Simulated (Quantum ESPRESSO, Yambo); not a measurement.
Two runs on BaTe (Fm-3m).

The database entry behind the starting cell differs from later determinations by our own check (about 0.2 % short), so it need not match the best structure at ambient conditions.

Symmetry: Fm-3m, No. 225, cubic system. The conventional cell has a = 6.986 Å, b = 6.986 Å, c = 6.986 Å, α = 90.00°, β = 90.00°, γ = 90.00°. Nearest to Ba lie 6 Te at 3.49 Å. Nearest to Te lie 6 Ba at 3.49 Å. Farther neighbours and most contacts between anions are not listed.

```cif
data_structure
_symmetry_space_group_name_H-M 'P 1'
_symmetry_Int_Tables_number 1
_cell_length_a 4.9398
_cell_length_b 4.9398
_cell_length_c 4.9398
_cell_angle_alpha 60.000
_cell_angle_beta 60.000
_cell_angle_gamma 60.000
_cell_volume 85.24
loop_
_atom_site_label
_atom_site_type_symbol
_atom_site_fract_x
_atom_site_fract_y
_atom_site_fract_z
_atom_site_occupancy
Ba1 Ba 0.00000 0.00000 0.00000 1
Te2 Te 0.50000 0.50000 0.50000 1
```

The cell and positions come from the Crystallography Open Database and are kept as given unless a step says otherwise. Spin-orbit coupling is left out unless a run names it.

The first (Yambo, G0W0 on PBE, norm-conserving files, 4×4×4 mesh, 80 bands, screening to 88.4 eV, Godby-Needs plasmon pole) moved the gap on the mesh from 1.54 eV to 2.91 eV.

**Question.** What gap does the second give (Yambo, G0W0 on PBE with spin-orbit coupling, norm-conserving files, 4×4×4 mesh, 72 bands, screening to 54.4 eV, Godby-Needs plasmon pole)?

2.52 eV, that is −0.39 eV from the first. Spin-orbit coupling splits the edge states.

In the G0W0 run levels were corrected at 2 k points alone, so a gap called «on the mesh» is the least over those, and an edge elsewhere would be missed.

The norm-conserving file of at least one element keeps a d shell over frozen s and p shells of the same row. Exchange with those shells is missing from the self-energy, an error of 0.3 to 0.9 eV in cases checked, whose sign depends on which edge lies on those atoms.

Wall times in the study that this comes from, which may hold more runs than are used here (BaTe, 2 atoms, cutoff 68 Ry), all on 4 MPI ranks of Arm Neoverse V1, shared host:

| program | run | level | k-mesh | bands | wall time |
| --- | --- | --- | --- | --- | --- |
| Quantum ESPRESSO's pw.x | SCF | PBE | 6×6×6 | – | 9.4 s |
| Quantum ESPRESSO's pw.x | states at fixed density | PBE | 4×4×4 | 80 | 8.7 s |
| Quantum ESPRESSO's pw.x | SCF | PBE, spin-orbit | 6×6×6 | – | 38 s |
| Quantum ESPRESSO's pw.x | states at fixed density | PBE, spin-orbit | 4×4×4 | 160 | 45 s |

Each time is that of one step. Some steps read the files of earlier runs, which need not all be listed here.

[Paths, hosts, dates, memory and timing lines, banners, echoed tables and standing remarks are left out of the program output.]

[Logs are printed without paths, hosts, clocks, repeated set-up lines and the standing remarks that a program may print on its own settings, such as how far it seeks lower states.]

[Runs of the session that timed out or met a known fault of the program may be left out.]

[Hosts, paths, dates, database ids (printed as entryN), source tags and the programs' standing remarks are cut or masked in the printed files.]

[This study's Quantum ESPRESSO runs used version 7.5.]
